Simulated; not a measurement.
Rows from a G0W0 calculation on BiOBr (P4/nmm) (G0W0 on r2SCAN, plane waves, PAW; 4×4×2 mesh, 516 empty bands, screening to 150 eV), in eV. Spin-orbit coupling is left out.

The database entry behind the starting cell differs from later determinations by our own check (0.1 to 0.3 % short, probably kX units), so it need not match the best structure at ambient conditions.

```
row                        k  band   start       Σx  Σc at the solution      Vxc
  A   (0.000, 0.000, -0.500)    c1   9.896   -9.481              -3.558  -13.227
  B   (0.000, 0.000, -0.500)    c2  10.334   -9.276              -3.797  -13.232
  C  (0.000, -0.500, -0.500)    v1   7.219  -21.179               2.273  -18.376
  D   (0.000, 0.000, -0.500)    v2   6.786  -20.068               2.490  -16.901
  E   (0.000, 0.000, -0.500)    v1   7.140  -19.937               2.114  -17.097
  F  (0.000, -0.500, -0.500)    c1  12.004  -10.736              -3.712  -14.760
```

Question: Give the quasiparticle energies and the shift of each level.

The quasiparticle equation reads E = start + Σx + Σc(E) − Vxc.

```csv
row,E (eV),shift (eV)
A,10.084,+0.188
B,10.493,+0.159
C,6.689,−0.530
D,6.108,−0.677
E,6.414,−0.726
F,12.316,+0.312
```

Limits: not at the basis limit; no spin-orbit coupling; coarse k mesh.

The run (G0W0, r2SCAN, BiBrO, 6 atoms, k-mesh 4×4×2, cutoff 500 eV, 516 empty bands, screening cutoff 150 eV, contour deformation) took 26 s on 1 × NVIDIA H100 80GB HBM3 (shared by up to 6 runs) with 2 threads of AMD EPYC 7R13 (Zen 3), shared host.

[Paths, hosts, dates, memory and timing lines, banners, echoed tables and standing remarks are left out of the program output.]

[Logs are printed without paths, hosts, clocks, repeated set-up lines and the standing remarks that a program may print on its own settings, such as how far it seeks lower states.]

[Runs of the session that timed out or met a known fault of the program may be left out.]

[Cells called generated may have been cut or substituted from an entry of the Crystallography Open Database or the Materials Project.]

[Hosts, paths, dates, database ids (printed as entryN), source tags and the programs' standing remarks are cut or masked in the printed files.]
